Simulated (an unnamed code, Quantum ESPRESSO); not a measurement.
**MgB2 (P6/mmm): zone-centre phonons**

Which modes does MgB2 (P6/mmm) have at the zone centre?

Program: Quantum ESPRESSO 7.5. Level of theory: DFT LDA, scalar-relativistic, plane waves, PseudoDojo norm-conserving pseudopotentials. Results are calculated unless marked as measured.

**What experiment says.**

For MgB2, AlB2-type hexagonal (polycrystalline, reacted from the elements at 850 C in Ta capsules), “MgB2 under pressure: phonon calculations, Raman spectroscopy, and optical reflectance” (2001, arxiv:cond-mat/0105402) gives, by x-ray powder diffraction: lattice constant a 308.63 ± 0.03 pm; lattice constant c 352.34 ± 0.03 pm.

“Multi-Gap Superconductivity in MgB2: Magneto-Raman Spectroscopy” (2007, arxiv:0710.2801) quotes from earlier work for MgB2, hexagonal AlB2-type (single crystals, earlier experiments, 300 K): Raman mode (E2g boron stretching mode at Gamma) about 635 cm⁻¹ [Rounded summary of several literature measurements; very broad, strongly anharmonic line …].

Report form: the programs' logs are mostly left out.

## Step 1: The starting structure

Symmetry: P6/mmm, No. 191, hexagonal system. The conventional cell has a = 3.085 Å, b = 3.085 Å, c = 3.523 Å, α = 90.00°, β = 90.00°, γ = 120.00°. Nearest to Mg lie 12 B at 2.51 Å. Nearest to B lie 3 B at 1.78 Å and 6 Mg at 2.51 Å. Farther neighbours are not listed.

## Step 2: A probe with smearing

A cheap run with smearing and empty bands tells whether the crystal has a gap, which decides between fixed occupations and smearing later on.

probe.in

```
&CONTROL
  calculation = 'scf'
  prefix      = 'x'
  outdir      = './tmp'
  pseudo_dir  = './pseudo'
  tprnfor     = .true.
  tstress     = .true.
  verbosity   = 'high'
/
&SYSTEM
  ibrav       = 4
  celldm(1)   = 5.82980509
  celldm(3)   = 1.14197731
  nat         = 3
  ntyp        = 2
  ecutwfc     = 84.0
  occupations = 'smearing'
  smearing    = 'gaussian'
  degauss     = 0.01
/
&ELECTRONS
  conv_thr         = 1.0d-07
  mixing_beta      = 0.7
  electron_maxstep = 100
/
ATOMIC_SPECIES
 Mg     24.3050  Mg.upf
 B      10.8100  B.upf
ATOMIC_POSITIONS crystal
 Mg     0.000000000   0.000000000   0.000000000
 B      0.333333330   0.666666670   0.500000000
 B      0.666666670   0.333333330   0.500000000
K_POINTS automatic
 6 6 6 0 0 0
```

On the command line:

```
> OMP_NUM_THREADS=1 mpirun -n 8 pw.x -nk 8 -in probe.in > probe.out
```

Hardware: 8 MPI ranks of Intel Xeon at 2.70GHz, shared host.

Read from the output:

| Item | Value |
| --- | --- |
| volume per atom | 9.679 Å³ |
| pressure | -7.285 GPa |
| gap on the k-mesh | 0 eV |

No gap opens on this mesh, so smearing is kept; the start stands at -7.3 GPa.

## Step 3: Relaxing the cell and atoms

Frequencies change by per cents with a per cent of volume, so the structure is first brought to rest at this level of theory.

relax.in

```
&CONTROL
  calculation   = 'vc-relax'
  prefix        = 'x'
  outdir        = './tmp'
  pseudo_dir    = './pseudo'
  tprnfor       = .true.
  tstress       = .true.
  forc_conv_thr = 2.0d-05
  etot_conv_thr = 1.0d-07
  nstep         = 40
/
&SYSTEM
  ibrav       = 4
  celldm(1)   = 5.82980509
  celldm(3)   = 1.14197731
  nat         = 3
  ntyp        = 2
  ecutwfc     = 84.0
  occupations = 'smearing'
  smearing    = 'mv'
  degauss     = 0.02
/
&ELECTRONS
  conv_thr         = 1.0d-11
  mixing_beta      = 0.7
  electron_maxstep = 100
/
&IONS
/
&CELL
  press_conv_thr = 0.2
/
ATOMIC_SPECIES
 Mg     24.3050  Mg.upf
 B      10.8100  B.upf
ATOMIC_POSITIONS crystal
 Mg     0.000000000   0.000000000   0.000000000
 B      0.333333330   0.666666670   0.500000000
 B      0.666666670   0.333333330   0.500000000
K_POINTS automatic
 15 15 12 0 0 0
```

On the command line:

```
> OMP_NUM_THREADS=1 mpirun -n 8 pw.x -nk 8 -in relax.in > relax.out
```

The steps of the relaxation:

```csv
step,energy less that of the first step (eV),largest force (eV/Å),pressure (GPa),volume (Å³)
1,0.0000,0.0000,-7.39,29.04
2,-0.0313,0.0000,-1.64,27.96
3,-0.0331,0.0000,0.02,27.65
4,-0.0334,0.0000,0.08,27.63
5,-0.0334,0.0000,0.01,27.63
6,-0.0334,0.0000,0.00,27.63
7,-0.0332,0.0000,-0.02,27.63
```

```csv
"conventional cell, symmetrised",before,after,change
a (Å),3.085,3.037,-1.6 %
b (Å),3.085,3.037,-1.6 %
c (Å),3.523,3.459,-1.8 %
volume (Å³/atom),9.68,9.21,-4.9 %
```

Final coordinates:

```
CELL_PARAMETERS angstrom
3.03667 0.00000 0.00000
-1.51833 2.62983 0.00000
0.00000 0.00000 3.45939
ATOMIC_POSITIONS crystal
Mg 0.00000 0.00000 0.00000
B 0.33333 0.66667 0.50000
B 0.66667 0.33333 0.50000
```

The last row of the table of steps is pw.x's closing run on a basis chosen anew for the final cell, so its energy can jump.

Read from the output:

- volume per atom: 9.209 Å³
- pressure: -0.02433 GPa

The volume changes by -4.9 % from the cell with which this run began.

## Step 4: Self-consistent run for the response

The response is built on this ground state, so it is converged far tighter than an energy would need. Smearing stays on, as the first look found no gap above 0.3 eV.

scf.in

```
&CONTROL
  calculation = 'scf'
  prefix      = 'x'
  outdir      = './tmp'
  pseudo_dir  = './pseudo'
  tprnfor     = .true.
  tstress     = .true.
/
&SYSTEM
  ibrav       = 4
  celldm(1)   = 5.73846751
  celldm(3)   = 1.13920781
  nat         = 3
  ntyp        = 2
  ecutwfc     = 84.0
  occupations = 'smearing'
  smearing    = 'mv'
  degauss     = 0.02
/
&ELECTRONS
  conv_thr         = 1.0d-12
  mixing_beta      = 0.7
  electron_maxstep = 100
/
ATOMIC_SPECIES
 Mg     24.3050  Mg.upf
 B      10.8100  B.upf
ATOMIC_POSITIONS crystal
 Mg     0.000000000   0.000000000   0.000000000
 B      0.333333333   0.666666667   0.500000000
 B      0.666666667   0.333333333   0.500000000
K_POINTS automatic
 15 15 12 0 0 0
```

On the command line:

```
> OMP_NUM_THREADS=1 mpirun -n 8 pw.x -nk 8 -in scf.in > scf.out
```

This step gave:

```
pressure : -0.02367 GPa
```

The cell stands at -0.024 GPa, close enough for phonons.

## Step 5: Zone-centre response

At q = 0 one unit cell holds all displacements; symmetry groups them into irreducible representations that are solved one by one. With smeared occupations no response to a homogeneous field can be asked.

ph.in

```
phonons
&INPUTPH
  prefix       = 'x'
  outdir       = './tmp'
  fildyn       = 'g.dyn'
  tr2_ph       = 1.0d-18
  alpha_mix(1) = 0.4
  nmix_ph      = 8
/
0.000000000000 0.000000000000 0.000000000000
```

On the command line:

```
> OMP_NUM_THREADS=1 mpirun -n 8 ph.x -nk 8 -in ph.in > ph.out
```

Numbers from this step:

```yaml
largest_acoustic_frequency_at_the_zone_centre_before_the_sum_rule: 13.63 cm⁻¹
highest_optical_zone_centre_mode_no_lo_to_term: 708.8 cm⁻¹
lowest_optical_zone_centre_mode: 346.9 cm⁻¹
```

The acoustic modes at Γ come out as far as 13.6 cm⁻¹ from zero, where they should vanish, a sizeable error of basis and grid.

## Step 6: Modes with the sum rule

A rigid shift of the crystal must cost nothing, but grids and finite bases break this; the acoustic sum rule is imposed before the matrix is diagonalised again.

dynmat.in

```
&INPUT
  fildyn = 'g.dyn'
  asr    = 'crystal'
  fileig = 'dynmat.eig'
/
```

On the command line:

```
> dynmat.x -in dynmat.in > dynmat.out
```

Read from the output:

```yaml
lowest_optical_zone_centre_mode: 347 cm⁻¹
```

Unit eigenvectors of the mass-weighted matrix after the sum rule; no LO-TO term. Modes at Γ, with each element's share of the kinetic energy:

```csv
mode,frequency (cm⁻¹),symmetry,Mg %,B %
1,0.0,acoustic,53,47
2,0.0,acoustic,53,47
3,0.0,acoustic,53,47
4,347.0,E1u,47,53
5,347.0,E1u,47,53
6,415.8,A2u,47,53
7,616.3,E2g,0,100
8,616.3,E2g,0,100
9,708.8,B1g,0,100
```

Displacements in mode 4 (347.0 cm⁻¹), the largest set to 1:
```
Mg1  0.47  0.89  0.00
B2  -0.53 -1.00  0.00
B3  -0.53 -1.00  0.00
```

Displacements in mode 7 (616.3 cm⁻¹), the largest set to 1:
```
Mg1  0.00  0.00  0.00
B2  -0.55  1.00  0.00
B3   0.55 -1.00  0.00
```

The rule moves no optical mode by more than 0.3 cm⁻¹.

## Step 7: Sum rules set otherwise: a sum rule for molecules or wires on a crystal

This rule also removes rotations, which suits molecules and not a crystal; it is tried to see the harm.

dynmat.in

```
&INPUT
  fildyn = 'g.dyn'
  asr    = 'zero-dim'
  fileig = 'dynmat.eig'
/
```

On the command line:

```
> dynmat.x -in dynmat.in > dynmat.out
```

The program raised no error, yet the settings are not those of a careful run.

The fault: a sum rule for molecules or wires on a crystal; 3 optical modes are projected out to zero frequency, as if they were rotations.

For a crystal the rule has to be 'simple' or 'crystal'.

Zone-centre frequencies as printed; negative means imaginary. Modes:

```csv
mode,frequency (cm⁻¹)
1,0
2,0
3,0
4,0
5,0
6,0
7,387.3
8,573.8
9,616.3
```

## Step 8: Sum rules set otherwise (asr no)

Without the rule the raw error of the acoustic modes shows.

dynmat.in

```
&INPUT
  fildyn = 'g.dyn'
  asr    = 'no'
  fileig = 'dynmat.eig'
/
```

On the command line:

```
> dynmat.x -in dynmat.in > dynmat.out
```

This step gave:

```
lowest optical zone-centre mode : 346.9 cm⁻¹
```

Zone-centre frequencies as printed; negative means imaginary. Modes:

```csv
mode,frequency (cm⁻¹)
1,6.09
2,6.09
3,13.63
4,346.9
5,346.9
6,415.6
7,616.3
8,616.3
9,708.8
```

Against the first rule no mode moves by more than 13.7 cm⁻¹.

## Step 9: A second program

A second program on the same cell, potentials, cutoff and meshes tests the implementation of the phonon response, not its convergence. Its k mesh is centred on Γ.

This step: DFT LDA, scalar-relativistic, plane waves, PseudoDojo norm-conserving pseudopotentials (unnamed code).

input.yaml

```yaml
crystal:
  lattice:
    - [3.0366662317, 0.0, 0.0]
    - [-1.5183331151, 2.6298300999, 0.0]
    - [0.0, 0.0, 3.4593938852]
  atoms:
    - { symbol: Mg, position: [0.0, 0.0, 0.0] }
    - { symbol: B, position: [0.3333333333, 0.6666666667, 0.5] }
    - { symbol: B, position: [0.6666666667, 0.3333333333, 0.5] }
kpoints:
  mp_grid: { grid: [15, 15, 12] }
hamiltonian:
  xc: lda
  pseudopotentials: { kind: nc, accuracy: standard }
scf:
  occupations: { method: cold, width: 0.27211 }
output:
  eigenvalues: true
basis:
  ecutwfc: 1142.878
phonons:
  method: dfpt
```

On the command line:

```
> dft run input.yaml --threads 8 --pin off --max-ram 16384MiB --backend cpu --events-out ev --progress --plain --runs-dir out
```

Elapsed: 32 s, on 8 threads; peak memory 1.5 GiB.

Read from the output:

| Item | Value |
| --- | --- |
| sum-rule residual before enforcement | 8.23e-5 eV/Å² |

## Step 10: The two compared: QE PseudoDojo and the unnamed code, PseudoDojo

Worked out from the results:

```yaml
root_mean_square_difference: 0.17 cm⁻¹
largest_difference: 0.39 cm⁻¹
```

Frequencies side by side, by row:

```csv
q (reciprocal lattice),mode,QE PseudoDojo (cm⁻¹),"unnamed code, PseudoDojo (cm⁻¹)"
0 0 0,1,0,0
0 0 0,2,0,0
0 0 0,3,0,0
0 0 0,4,347,346.9
0 0 0,5,347,346.9
0 0 0,6,415.8,415.4
0 0 0,7,616.3,616.3
0 0 0,8,616.3,616.3
0 0 0,9,708.8,708.8
```

At the zone centre the largest difference (acoustic modes at Γ apart) is 0.06 % of the highest mode.

## Step 11: The same in the unnamed code

The same cell goes through another code, with its own cutoff. It uses its own PAW datasets, so the potentials differ. Its k mesh is centred on Γ.

This step: DFT LDA, scalar-relativistic, plane waves, PAW (unnamed code).

input.yaml: that of step 9 with these lines changed.

```diff
@@ -13,3 +13,2 @@
   xc: lda
-  pseudopotentials: { kind: nc, accuracy: standard }
 scf:
@@ -18,4 +17,2 @@
   eigenvalues: true
-basis:
-  ecutwfc: 1142.878
 phonons:
```

Wall time 14 s (8 threads); peak memory 0.74 GiB; 66 s of CPU time.

Numbers from this step:

- sum-rule residual before enforcement: 5.92e-5 eV/Å²
- highest optical zone-centre mode (no LO-TO term): 707.8 cm⁻¹
- lowest optical zone-centre mode: 346.4 cm⁻¹

## Step 12: The two compared: QE PseudoDojo and the unnamed code, PAW

Worked out from the results:

```
root-mean-square difference : 1.02 cm⁻¹
largest difference          : 1.86 cm⁻¹
```

Frequencies side by side, by row:

```csv
q (reciprocal lattice),mode,QE PseudoDojo (cm⁻¹),"unnamed code, PAW (cm⁻¹)"
0 0 0,1,0,0
0 0 0,2,0,0
0 0 0,3,0,0
0 0 0,4,347,346.4
0 0 0,5,347,346.4
0 0 0,6,415.8,413.9
0 0 0,7,616.3,617
0 0 0,8,616.3,617
0 0 0,9,708.8,707.8
```

At the zone centre the largest difference (acoustic modes at Γ apart) is 0.3 % of the highest mode.

## Step 13: Outcome

| Quantity | Value |
| --- | --- |
| space group after relaxation | P6/mmm |
| volume per atom | 9.21 Å³ |
| highest optical zone-centre mode (no LO-TO term) | 708.8 cm⁻¹ |
| lowest optical zone-centre mode | 347 cm⁻¹ |
| imaginary optical modes at the zone centre (no q mesh in this session) | none |
| largest difference from the unnamed code, PseudoDojo | 0.39 cm⁻¹ |

**Reading.** At the LDA level the optical modes of MgB2 (P6/mmm) at the zone centre run from 347 to 709 cm⁻¹. Of the 6 optical modes, 3 are infrared active alone, 2 are Raman active alone and 1 is silent; inversion symmetry keeps the two sets apart. QE PseudoDojo and the unnamed code, PseudoDojo agree to 0.39 cm⁻¹ (0.06 % of the highest mode compared) on all solved modes but the acoustic ones at Γ, without the LO-TO term. QE PseudoDojo and the unnamed code, PAW differ by 1.0 cm⁻¹ in the root mean square and by 1.9 cm⁻¹ at most, 0.3 % of the highest mode compared (acoustic modes at Γ left out). These are harmonic frequencies at zero temperature: anharmonic shifts and linewidths and thermal expansion are left out. In a metal the frequencies hang on the k mesh and the smearing, most of all near Kohn anomalies.

Comparison with the measured values:

| quantity | measured | LDA PseudoDojo norm-conserving, Quantum ESPRESSO |
| --- | --- | --- |
| lattice constant a (Å) | 3.086 | 3.037 (-1.6 %) |
| lattice constant c (Å) | 3.523 | 3.459 (-1.8 %) |
| Raman mode, E2g boron stretching mode … (cm⁻¹) | 635 | 616 (-2.9 %) |

Measured values from arxiv:cond-mat/0105402 (2001) and arxiv:0710.2801 (2007).

Verdict: The lattice constant a is off by -1.6 %: a clear miss. The lattice constant c is off by -1.8 %: fair agreement. The Raman mode is off by -2.9 %: good agreement. The grades are ours: good and fair within 0.7 and 1.5 % for the lattice constant a, 0.8 and 2 % for the lattice constant c and 3 and 7 % for the Raman mode. Zero-point motion and thermal expansion (measured at up to 300 K) are not in the computed lattice constants and Raman mode.

[Host names and launcher messages were left out of these logs when they were recorded.]

[Logs are printed without paths, hosts, clocks, repeated set-up lines and the standing remarks that a program may print on its own settings, such as how far it seeks lower states.]

[Hosts, paths, dates, database ids (printed as entryN), source tags and the programs' standing remarks are cut or masked in the printed files.]
